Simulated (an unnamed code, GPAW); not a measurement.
# Cost against accuracy in the optics of CaI2 (model structure), part 2 of 2

How far do the settings move the optical read-outs of CaI2 (model structure)? The structure is a model built here, which may or may not match a known phase. The cell is first relaxed with the unnamed code.

GPAW 26.7.0; DFT, PBE, plane-wave PAW (GPAW data sets), scalar-relativistic, RPA, optical limit.

So far. Step 3 (Ground state): There is a gap, 3.93 eV on this mesh (points off the mesh can give less), so no carriers' term is needed.

## (8) Tetrahedron sum

Tetrahedron integration interpolates energies linearly between mesh points.

df.py

```python
from gpaw.response.df import DielectricFunction

df = DielectricFunction('full.gpw', frequencies={'type': 'nonlinear', 'domega0': 0.03, 'omega2': 8},
                        ecut=50,
                        eta=0.2,
                        nbands=61,
                        truncation='2D',
                        integrationmode='tetrahedron integration',
                        txt='df.txt')
for direction in ['x']:
    df.get_polarizability(xc='RPA', direction=direction, filename=f'df_{direction}.csv')
```

Launch:

```bash
> OMP_NUM_THREADS=1 python df.py
```

Numbers of over 12 decimals in the logs are rounded to 6 here.

The program printed:

```text
Using integrator: TetrahedronIntegrator
NonLinearFrequencyDescriptor(from 0.000 to 59.487 eV, 487 points)
Nonperiodic BCs:  [False False  True]
Using integrator: TetrahedronIntegrator
NonLinearFrequencyDescriptor(from 0.000 to 59.487 eV, 487 points)
Nonperiodic BCs:  [False False  True]

Calculating chi0 body with:
    Ground state adapter containing:
    Number of spins: 1
    Number of kpoints: 324
    Number of irreducible kpoints: 37
    Number of completely occupied states: 12
    Number of partially occupied states: 12

    Linear response parametrization:
[...]
37 groups of equivalent kpoints. 88.580247% reduction.

Calculating chi0 optical extensions with:
    Ground state adapter containing:
    Number of spins: 1
    Number of kpoints: 324
    Number of irreducible kpoints: 37
    Number of completely occupied states: 12
    Number of partially occupied states: 12

    Linear response parametrization:
    Number of frequency points: 487
    Planewave cutoff: 50.0
    Number of bands: 61
    Number of planewaves: 305
    Broadening (eta): 0.2
Integrating chi0 head and wings.

Symmetries of q_c:
    Direct symmetries (Uq -> q): 6
    Indirect symmetries (TUq -> q): 6
In total 12 allowed symmetries.

37 groups of equivalent kpoints. 88.580247% reduction.
```

Numbers from this step:

* static polarisability along x: 1.228 Å
* strongest absorbance peak: 7.044 eV
* peak absorbance: 9.704 %

The tetrahedron sum gives smoother curves; where it departs from the point sum, at least one of the two isn't converged on this mesh.

The absorbance of the free sheet has structure finer than the step of the table below, so its rows give means over 0.5 eV, whole bins alone (the curve runs from 0 to 15.0 eV). Peaks (eV: height): base run 6.99: 10.3, 10.24: 7.74; tetrahedron sum 7.04: 9.70, 10.31: 7.64.

The runs together. Table of absorbance of the free sheet by photon energy; means over each step:

```tsv
photon energy (eV)	base run (%)	tetrahedron sum (%)
0.5	0.00209	0.00178
1.0	0.00823	0.00699
1.5	0.0199	0.0168
2.0	0.0398	0.0332
2.5	0.0742	0.0610
3.0	0.139	0.111
3.5	0.283	0.216
4.0	0.782	0.535
4.5	3.79	2.46
5.0	5.51	4.57
5.5	6.08	5.27
6.0	7.95	7.32
6.5	9.35	9.04
7.0	10.2	9.55
7.5	8.72	8.54
8.0	7.35	7.91
8.5	6.24	6.87
9.0	5.98	6.09
9.5	6.55	6.52
10.0	7.31	7.24
10.5	7.00	7.01
11.0	6.71	6.34
11.5	5.62	5.15
12.0	4.47	4.06
12.5	3.88	3.72
13.0	4.07	3.89
13.5	4.24	3.90
14.0	3.90	3.41
14.5	3.77	3.46
```

The static polarisability goes from 1.34 to 1.23 Å and the strongest peak goes from 6.99 to 7.04 eV.

## (9) Broadening, 0.02 eV

Only the lines' width or shape changes, not the transitions.

Changes to df.py since step 8:

```diff
@@ -4,6 +4,5 @@
                         ecut=50,
-                        eta=0.2,
+                        eta=0.02,
                         nbands=61,
                         truncation='2D',
-                        integrationmode='tetrahedron integration',
                         txt='df.txt')
```

Launch:

```bash
> OMP_NUM_THREADS=1 python df.py
```

The program printed:

```text
Using integrator: PointIntegrator
NonLinearFrequencyDescriptor(from 0.000 to 59.487 eV, 487 points)
Nonperiodic BCs:  [False False  True]
Using integrator: PointIntegrator
NonLinearFrequencyDescriptor(from 0.000 to 59.487 eV, 487 points)
Nonperiodic BCs:  [False False  True]

Calculating chi0 body with:
    Ground state adapter containing:
    Number of spins: 1
    Number of kpoints: 324
    Number of irreducible kpoints: 37
    Number of completely occupied states: 12
    Number of partially occupied states: 12

    Linear response parametrization:
    q_c: [0.0, 0.0, 0.0]
[...]
Calculating chi0 optical extensions with:
    Ground state adapter containing:
    Number of spins: 1
    Number of kpoints: 324
    Number of irreducible kpoints: 37
    Number of completely occupied states: 12
    Number of partially occupied states: 12

    Linear response parametrization:
    Number of frequency points: 487
    Planewave cutoff: 50.0
    Number of bands: 61
    Number of planewaves: 305
    Broadening (eta): 0.02
Integrating chi0 head and wings.

Symmetries of q_c:
    Direct symmetries (Uq -> q): 6
    Indirect symmetries (TUq -> q): 6
In total 12 allowed symmetries.

37 groups of equivalent kpoints. 88.580247% reduction.

Integral kind: spectral function wings
```

Read-outs, printed or worked out from the files:

| Property | Result |
| --- | --- |
| static polarisability along x | 1.339 Å |

The sum runs over mesh points 0.09 Å⁻¹ apart with no interpolation, so peaks are partly noise of the mesh and static values carry its error.

The absorbance of the free sheet has structure finer than the step of the table below, so its rows give means over 0.5 eV, whole bins alone (the curve runs from 0 to 15.0 eV). Peaks (eV: height): base run 6.99: 10.3, 10.24: 7.74; broadening, 0.02 eV 4.61: 10.1, 6.18: 11.0, 6.60: 13.0, 7.15: 12.6, 7.55: 9.93, 10.38: 9.52, 10.95: 9.31.

The runs together. Absorbance of the free sheet against photon energy; means over each step:

```tsv
photon energy (eV)	base run (%)	broadening, 0.02 eV (%)
0.5	0.00209	2.1e-4
1.0	0.00823	8.3e-4
1.5	0.0199	0.00199
2.0	0.0398	0.00400
2.5	0.0742	0.00747
3.0	0.139	0.0140
3.5	0.283	0.0289
4.0	0.782	0.0876
4.5	3.79	4.48
5.0	5.51	5.91
5.5	6.08	5.98
6.0	7.95	8.77
6.5	9.35	9.84
7.0	10.2	11.4
7.5	8.72	8.80
8.0	7.35	7.22
8.5	6.24	5.88
9.0	5.98	5.72
9.5	6.55	6.63
10.0	7.31	7.71
10.5	7.00	6.82
11.0	6.71	7.29
11.5	5.62	5.73
12.0	4.47	4.12
12.5	3.88	3.45
13.0	4.07	4.02
13.5	4.24	4.30
14.0	3.90	3.80
14.5	3.77	3.52
```

The static polarisability stays at 1.34 Å.

## (10) Runs side by side

Missteps, static runs and runs along another axis are left out of this table.

Results by setting:

```tsv
no.	run	static polarisability along x (Å)
1	dielectric function, RPA	1.338
2	tetrahedron sum	1.228
3	broadening, 0.02 eV (k not converged)	1.339
```

## (11) What came out

- static polarisability along x: 1.34 Å
- strongest absorbance peak: 6.99 eV
- peak absorbance: 10.3 %

**Reading.** The static polarisability, missteps apart, moves most in “tetrahedron sum” (-8 %). It changes by under 1 % in “broadening, 0.02 eV”. In the base run the highest peak of the absorbance is 10.3 % of normally incident light, at 6.99 eV (E ∥ x, up to 15 eV). Across the runs of step 10 the static polarisability along x runs from 1.23 Å (tetrahedron sum) to 1.34 Å (broadening, 0.02 eV (k not converged)). Excitons and phonon-assisted transitions are missing; PBE gaps are as a rule too small, which pulls the onset down and the polarisability up. Spin-orbit coupling is left out although heavy atoms are present. The sum runs over mesh points, so small or evenly spaced maxima can still be ripples of the mesh. The curves end at 15 eV, about where the summed bands run out. GPAW gives the polarisability directly, with the Coulomb interaction cut off across the sheet.

[Machine, clock and banner lines and Python warnings are left out of the logs.]

[Logs are printed without paths, hosts, clocks, repeated set-up lines and the standing remarks that a program may print on its own settings, such as how far it seeks lower states.]

[Hosts, paths, dates, database ids (printed as entryN), source tags and the programs' standing remarks are cut or masked in the printed files.]
